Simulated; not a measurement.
# Ge_Al (0) in a 72-atom cell of AlN (P6_3mc), part 2 of 3

One charge state (0) of a substitutional impurity in AlN (P6_3mc), run in a cell of 72 host atoms with 1 Al taken out and 1 Ge put in.

Plane-wave PAW DFT, r2SCAN and HSE06; relaxation and single points of a defect supercell.

So far: Starting point; Geometry, r2SCAN.

## 3. Geometry, HSE06

Level of this step: plane-wave PAW DFT, HSE06; relaxation of all atoms of a supercell; PAW set soft_1.

A change of functional changes the forces, most of all where a carrier localises, so the structure is relaxed again under HSE06.

q0_M1.hrelax/input.yaml reads:

```yaml
crystal:
  checkpoint: "../q0_M1.relax.run"
  host: checkpoint
basis:
  ecutwfc: 420
  xc_grid: 2
hamiltonian:
  xc: hse06
  pseudopotentials: { kind: paw, paw: { folder: soft_1 } }
kpoints:
  mp_grid: { grid: [1, 1, 1], shift: [0.25, 0.25, 0.25] }
magnetization:
  spin_polarized: true
  initial_magnetization: 1
  spin_locking: { lock_magnetization: hard }
scf:
  occupations: { method: fixed }
  max_iter: 60
output:
  forces: true
  charged_corrections:
    epsilon: [4.49, 4.49, 4.72]
    static_epsilon: [8.15, 8.15, 9.65]
    defect_position: [0.444444, 0.555556, 0.499602]
relax:
  f_tol: 0.03
  max_steps: 40
  escape_saddle: false
checkpoint:
  write: "../q0_M1.hrelax.run"
  compress: false
  write_wavefunctions: true
  write_every: 100000
```

The run is started by

```
$ dft run input.yaml --threads 8 --pin off --max-ram 18841MiB --backend cpu --events-out ev --progress --plain --runs-dir out
```

Numbers of over 12 decimals in the logs are rounded to 6 here.

The log of the run:

```text
[...]
Warning: kpoints.mp_grid.shift: disabling space-group detection — at a shift other than 0 and half a step a hybrid functional's run that is held to the crystal's symmetry can end above its lowest state, and by default nothing tells of it, so the full k-mesh [...]
crystal.checkpoint: the structure is that of <dir>, a `relax` run, at its step 10: its result, under r2scan at a charge of 0 e; 72 atoms read, 0 with a starting moment; this deck's functional is hse06; no density is read with it (checkpoint.read); [...]
exact exchange: scf.exx.singularity resolves to wigner_seitz, which cuts the screened interaction at the faces of the exchange supercell's Wigner-Seitz cell, so that each pair interacts once, at the shortest of its separations (the periodic images that this [...]
[...]
davidson cushion auto → on  (no smearing: the cushion is to keep the highest requested band from converging to the state above it; pin scf.eigensolver.cushion to override)
Crystal: 72 atoms, lattice volume = 748.907 Å³
Basis set: ecut = 420 eV, 14685 PW (Γ), exchange–correlation on 128×128×144 points (8 copies of the dense FFT grid, shifted against one another)
Bands: 222, of which v1, the nominal top of the filled ones, is band 150 counted from 1 (149 counted from 0)
Symmetry: 1 space group operations
k-points: 1
[...]
Starting moments: Σ|m| = 1 μB on 72 of 72 sites
[...]
SCF iter  14: F=-37026.383815 eV  HF=-37026.383815 eV  |F-HF|=6.13e-9  |Δ(HF+E_count)|=  5.97e-10  Δρ=8.84e-7 (↑8.22e-7 ↓8.84e-7)  dr2=1.30e-8  dr2_m=2.17e-9  M=1.000 μB ∫|m|=1.108 μB  ethr=3.47e-11  ⟨swp⟩=4.0  Hψ=1260  notcnv=0
SCF 1 converged in 14 iterations: F = -37026.383815 eV  dr2 = 1.30e-8
[...]
Starting moments: Σ|m| = 1 μB on 72 of 72 sites; this step starts from the density that it was given
[...]
Exchange kernel: α = 0.2500, screened, ω = 0.2079 Å⁻¹, Wigner–Seitz truncation, v(0) = 858.6100 eV·Å³, q-mesh 1×1×1, nearest image of the exchange supercell L = 9.32 Å, pair-density grid 45×45×48, without the augmentation charges, whose exchange is taken in [...]
Frozen-core exchange: fock
[...]
SCF iter   6: F=-37043.629338 eV  HF=-37043.629343 eV  |F-HF|=4.69e-6  |Δ(HF+E_count)|=   1.67e-5  Δρ=2.08e-5 (↑2.08e-5 ↓1.82e-5)  dr2=7.43e-6  dr2_m=1.22e-6  M=1.000 μB ∫|m|=1.152 μB  ethr=1.91e-8  ⟨swp⟩=4.0  Hψ=1159  notcnv=0
SCF 2 stopped early in 6 iterations: F = -37043.629338 eV  dr2 = 7.43e-6
  Residual-converged pass: ⟨swp⟩=3.0  Hψ=1132  notcnv=0  max |occ|·‖R‖ = 4.4e-6 eV (tolerance 6.7e-6 eV)  dr2=7.42e-6  dr2_m=1.24e-6  dr2_onsite=6.25e-7  max |Δocc| = 0.0e0
hybrid outer 1: dexx = +1.137e-1 eV, tail = 1.12e-4 eV
SCF iter   1: F=—  HF=-37043.628978 eV  |F-HF|=—  |Δ(HF+E_count)|=         —  Δρ=1.89e-5 (↑1.89e-5 ↓1.52e-5)  dr2=6.17e-6  dr2_m=5.91e-7  M=1.000 μB ∫|m|=1.153 μB  β_m=0.30  ethr=1.88e-7  ⟨swp⟩=3.0  Hψ=1061  notcnv=0
[...]
SCF iter   4: F=-37043.628980 eV  HF=-37043.628980 eV  |F-HF|=3.78e-8  |Δ(HF+E_count)|=   2.72e-7  Δρ=3.79e-6 (↑3.79e-6 ↓2.51e-6)  dr2=4.89e-8  dr2_m=4.08e-8  M=1.000 μB ∫|m|=1.153 μB  ethr=2.81e-10  ⟨swp⟩=5.0  Hψ=1043  notcnv=0  defer=2
SCF 3 converged in 4 iterations: F = -37043.628980 eV  dr2 = 4.89e-8
[...]
hybrid outer 2: dexx = +3.488e-6 eV, tail = 2.42e-7 eV, Δε = 3.96e-3 eV (about 2.37e-4 eV left of the loop's levels), ΔF = 5.22e-3 eV/Å (tail 1.11e-3)
this state was not tested for a lower state beside it, because the functional holds exact exchange (a hybrid, or Hartree-Fock), whose exchange loop this test does not read (fock_operator); [...]
relax step   1: F+E_penalty+E_count = -37043.62897987 eV  Δ(F+E_penalty+E_count) = +0.000e0 eV  max|allowed force component| = 1.129e-1 eV/Å  Δτ_max = 0.0000 Å  (24 SCF iters, accepted)
[...]
relax step   2: F+E_penalty+E_count = -37043.63019006 eV  Δ(F+E_penalty+E_count) = -1.210e-3 eV  max|allowed force component| = 6.924e-2 eV/Å  Δτ_max = 0.0043 Å  (8 SCF iters, accepted)
[...]
relax step   3: F+E_penalty+E_count = -37043.63128020 eV  Δ(F+E_penalty+E_count) = -1.090e-3 eV  max|allowed force component| = 2.623e-2 eV/Å  Δτ_max = 0.0075 Å  (10 SCF iters, accepted)
hybrid SCF converged: 2 outer / 10 inner (+0 warm-up), last move |dexx| = 6.99e-7 eV, tail = 5.68e-8 eV
Magnetization: 1.0000 μB (150.0000 up, 149.0000 down)
Absolute magnetization: 1.1267 μB (∫|ρ↑−ρ↓|, with the PAW one-centre terms)
[...]
Per-site moments (μB) at R_I (Å): [(0.000251353, 0.776901), (0.00083532, 0.779016), (0.00759192, 0.776789), [... 69 left out ...]
Free energy (F): -37043.631280 eV
[...]
Internal energy: -37043.631280 eV  (E = F + TS)
E sigma→0 (E₀):  -37043.631280 eV
Fermi energy:    10.559375 (↑ 10.559375, ↓ 6.129058) eV
[...]
--- Forces (eV/Å), atoms counted from 1 ---
  atom   1  Al     0.00020240    -0.00125968     0.00404448
  atom   2  Al     0.02117942     0.00457136     0.00673280
  [... 8 atoms left out ...]
  atom  11  N     -0.00678991     0.01354292    -0.00343044
  [... 22 atoms left out ...]
  atom  34  Ge    -0.00005775    -0.02621168     0.00937886
  atom  35  N      0.01039031     0.01256438    -0.00621383
  atom  36  N     -0.00053739    -0.00046861    -0.01182082
  [... 3 atoms left out ...]
  atom  40  N     -0.00102637     0.00505367    -0.00840588
  atom  41  Al    -0.00029077    -0.00438858     0.00661893
  atom  42  Al    -0.00037418    -0.00362120    -0.00094990
  atom  43  N      0.00031245     0.01024623    -0.00200898
  [... 22 atoms left out ...]
  atom  66  Al     0.00203308    -0.00323119    -0.00027812
  [... 6 atoms left out ...]
  max |Σ_I F_I| component: 1.11e-3 eV/Å
--- Band table (eV) ---
[...]
guard bands above this table: 21 of the run's 222 bands. The solve was not asked for them (output.publish_guard_bands: true or output.eigenvalues: true publishes all)
--- Relaxed structure (3 steps of the walk, 3 accepted, 0 SCFs on fresh bases) ---
  F+E_penalty+E_count = -37043.63128020 eV   max|allowed force component| = 2.623e-2 eV/Å
  atoms:
    - { symbol: Al, position: [0.223078, 0.111913, 0.249332] }
    - { symbol: Al, position: [0.112822, 0.223841, 0.500216] }
    [... 8 atoms left out ...]
    - { symbol: N, position: [0.207261, 0.442494, 0.431058] }
    [... 22 atoms left out ...]
    - { symbol: Ge, position: [0.432934, 0.532577, 0.506286] }
    - { symbol: N, position: [0.568574, 0.443265, 0.431461] }
    - { symbol: N, position: [0.443974, 0.553351, 0.189368] }
    [... 3 atoms left out ...]
    - { symbol: N, position: [0.448864, 0.562530, 0.706440] }
    - { symbol: Al, position: [0.554013, 0.773737, 0.250537] }
    - { symbol: Al, position: [0.443383, 0.886081, 0.501234] }
    - { symbol: N, position: [0.549416, 0.765211, 0.444166] }
    [... 22 atoms left out ...]
    - { symbol: Al, position: [0.776825, 0.885989, 0.501283] }
    [... 6 atoms left out ...]
```

It took 7.7 min on 8 threads of Arm Neoverse V1, shared host; peak memory 3.3 GiB; 59 min of CPU time.

Relaxation path:

```
step  energy less that of the first step (eV)  largest force component (eV/Å)
   1                                   0.0000                          0.1129
   2                                  -0.0012                          0.0692
   3                                  -0.0023                          0.0262
```

The atoms that moved most (Å):

```
atom      dx      dy      dz  length
 N40   0.000   0.001  -0.012   0.012
 N43  -0.001  -0.010   0.004   0.010
 N11   0.006   0.006   0.003   0.009
 N35  -0.006   0.005   0.002   0.008
```

The largest force component ends at 0.0262 eV/Å, within the tolerance of 0.03 eV/Å. The energy fell by 0.00 eV.

Neighbours of Ge34 at the end:

```
atom  distance (Å)
 N35         1.974
 N43         1.977
 N11         1.981
 N40         2.007
 Al2         2.932
Al26         2.936
Al13         2.997
Al37         3.004
```

## 4. Levels and charges at this geometry

This run also reports how far each state near the gap is spread, and the spin density at the nuclei.

q0_M1.hyb/input.yaml reads:

```yaml
crystal:
  checkpoint: "../q0_M1.hrelax.run"
  host: checkpoint
basis:
  ecutwfc: 420
  xc_grid: 2
hamiltonian:
  xc: hse06
  pseudopotentials: { kind: paw, paw: { folder: soft_1 } }
kpoints:
  mp_grid: { grid: [1, 1, 1], shift: [0.25, 0.25, 0.25] }
magnetization:
  spin_polarized: true
  initial_magnetization: 1
  spin_locking: { lock_magnetization: hard }
scf:
  occupations: { method: fixed }
  max_iter: 60
output:
  forces: true
  charged_corrections:
    epsilon: [4.49, 4.49, 4.72]
    static_epsilon: [8.15, 8.15, 9.65]
    defect_position: [0.444444, 0.555556, 0.499602]
  eigenvalues: true
  eigenstates: { localisation: true }
  populations: true
  efg: {}
  write_density: true
  write_potential: true
  volumetric_format: npy
checkpoint:
  read: "../q0_M1.hrelax.run"
  write: "../q0_M1.hyb.run"
  compress: false
  write_wavefunctions: false
  write_every: 100000
```

The log of the run:

```text
[...]
Crystal: 72 atoms, lattice volume = 748.907 Å³
Basis set: ecut = 420 eV, 14685 PW (Γ), exchange–correlation on 128×128×144 points (8 copies of the dense FFT grid, shifted against one another)
Bands: 222, of which v1, the nominal top of the filled ones, is band 150 counted from 1 (149 counted from 0)
Symmetry: 1 space group operations
k-points: 1
[...]
Stability of the state it starts from, as read at its close in the collinear treatment: not read, because the functional holds exact exchange (a hybrid, or Hartree-Fock), whose exchange loop this test does not read (fock_operator); its run was given moments
[...]
Frozen-core exchange: fock
[...]
atom  42  Al V_zz =    +0.636815   η = 0.0627   by run symmetry: not_imposed
[...]
atom  43  N  V_zz =    +3.832190   η = 0.0582   by run symmetry: not_imposed
[...]
atom  66  Al V_zz =    +0.577771   η = 0.8815   by run symmetry: not_imposed
[...]
--- Band table (eV) ---
[...]
--- Löwdin populations: 72 sites ---
  site symbol       q [e]    m [muB]
     0     Al      1.8839     0.0006
     1     Al      1.9124     0.0292
  [... 8 atoms left out ...]
    10      N      5.9733     0.1628
  [... 22 atoms left out ...]
    33     Ge     13.0676     0.2985
    34      N      5.9724     0.1553
    35      N      6.0510    -0.0002
  [... 3 atoms left out ...]
    39      N      5.9746     0.1435
    40     Al      1.8908     0.0014
    41     Al      1.8903     0.0012
    42      N      5.9410    -0.0055
  [... 22 atoms left out ...]
    65     Al      1.8917    -0.0001
  [... 6 atoms left out ...]
  spilling = 0.008151 (of n_electrons = 299.000000)
[key lines of the parts left out:]
Magnetization: 1.0000 μB (150.0000 up, 149.0000 down)
Free energy (F): -37043.631280 eV
Fermi energy:    10.559392 (↑ 10.559392, ↓ 6.129052) eV
```

Run time: 2.2 min. Hardware: 8 threads; peak memory 2.9 GiB.

In the SCF lines HF is the Harris–Foulkes energy and dr2 the Hartree energy of the density residual, in eV; the loop may stop once dr2 is under the threshold and the program's other checks hold. Hψ counts applications of the Hamiltonian.

States next to the filling edge at the first k-point, on the run's own zero (eigenstates.tsv). The participation number counts the atoms that a state is spread over, of 72; bands count from 0.

```
spin  band  energy (eV)  occupation  participation  largest share on  share
down   143        5.758        1.00           44.5               N52   0.04
down   144        5.774        1.00           44.1               N11   0.04
down   145        5.954        1.00           45.7               N35   0.04
down   146        5.981        1.00           37.9               N27   0.04
down   147        5.998        1.00           37.4                N4   0.05
down   148        6.129        1.00           46.5               N40   0.03
down   149       12.224        0.00           10.5              Ge34   0.23
down   150       12.899        0.00           46.9              Ge34   0.08
down   151       13.031        0.00           60.5              Ge34   0.04
down   152       13.198        0.00           63.6              Ge34   0.04
down   153       13.247        0.00           64.5              Ge34   0.03
  up   144        5.750        1.00           43.8               N55   0.04
  up   145        5.925        1.00           46.1               N20   0.03
  up   146        5.965        1.00           38.4               N36   0.05
  up   147        5.972        1.00           37.7               N27   0.04
  up   148        6.106        1.00           46.5               N27   0.03
  up   149       10.559        1.00            7.2              Ge34   0.28
  up   150       12.706        0.00           27.9              Ge34   0.13
  up   151       12.982        0.00           56.8              Ge34   0.05
  up   152       13.149        0.00           61.5              Ge34   0.04
  up   153       13.192        0.00           63.0              Ge34   0.04
  up   154       13.329        0.00           66.6              Al50   0.03
```

Under HSE06 at one point at (¼, ¼, ¼), the highest filled state is spin up, spread over 7 of 72 atoms, and the lowest empty one, 1.66 eV above it, is spin down, spread over 10 of 72 atoms.

Valence electrons by atom (Löwdin), nearest atoms first, with the excess over far atoms of the same element, which can also hold differences between inequivalent host sites (the log counts sites from 0):

```
atom  distance from the centre (Å)  electrons  excess
Ge34                          0.20     13.068       -
 N43                          1.78      5.941  -0.107
 N35                          2.03      5.972  -0.076
 N11                          2.03      5.973  -0.075
 N40                          2.06      5.975  -0.074
Al41                          3.04      1.891   0.004
Al42                          3.09      1.890   0.004
Al66                          3.09      1.892   0.005
```

The largest moments in the atoms' spheres: N11 0.13, N35 0.12, N40 0.11, Ge34 0.10, N59 0.01, N47 0.01 μB.

Isotropic hyperfine couplings from the contact spin densities (Fermi contact term with core polarisation, no dipolar part), the largest:

```
atom  isotope  distance from the centre (Å)  contact spin density (e/Å³)  A (MHz)
Ge34     73Ge                          0.20                         25.6   -593.4
 N40      14N                          2.06                         1.51     72.4
 N11      14N                          2.03                         1.51     72.3
 N35      14N                          2.03                         1.48     71.0
Al45     27Al                          3.15                       0.0768     13.3
Al26     27Al                          3.09                      -0.0593    -10.2
 Al2     27Al                          3.09                      -0.0504     -8.7
Al53     27Al                          5.35                       0.0455      7.9
Al29     27Al                          5.36                       0.0440      7.6
Al37     27Al                          3.11                      -0.0421     -7.3
```

(Continued in part 3 of 3.)

[Logs are printed without paths, hosts, clocks, repeated set-up lines and the standing remarks that a program may print on its own settings, such as how far it seeks lower states.]

[Hosts, paths, dates, database ids (printed as entryN), source tags and the programs' standing remarks are cut or masked in the printed files.]

[A defect's name tells the site on which it was built; relaxed atoms can leave that site.]

[For some hosts the program warned that the k-mesh of the response run may be too coarse for force constants and the static dielectric constant; such warnings are not shown here.]
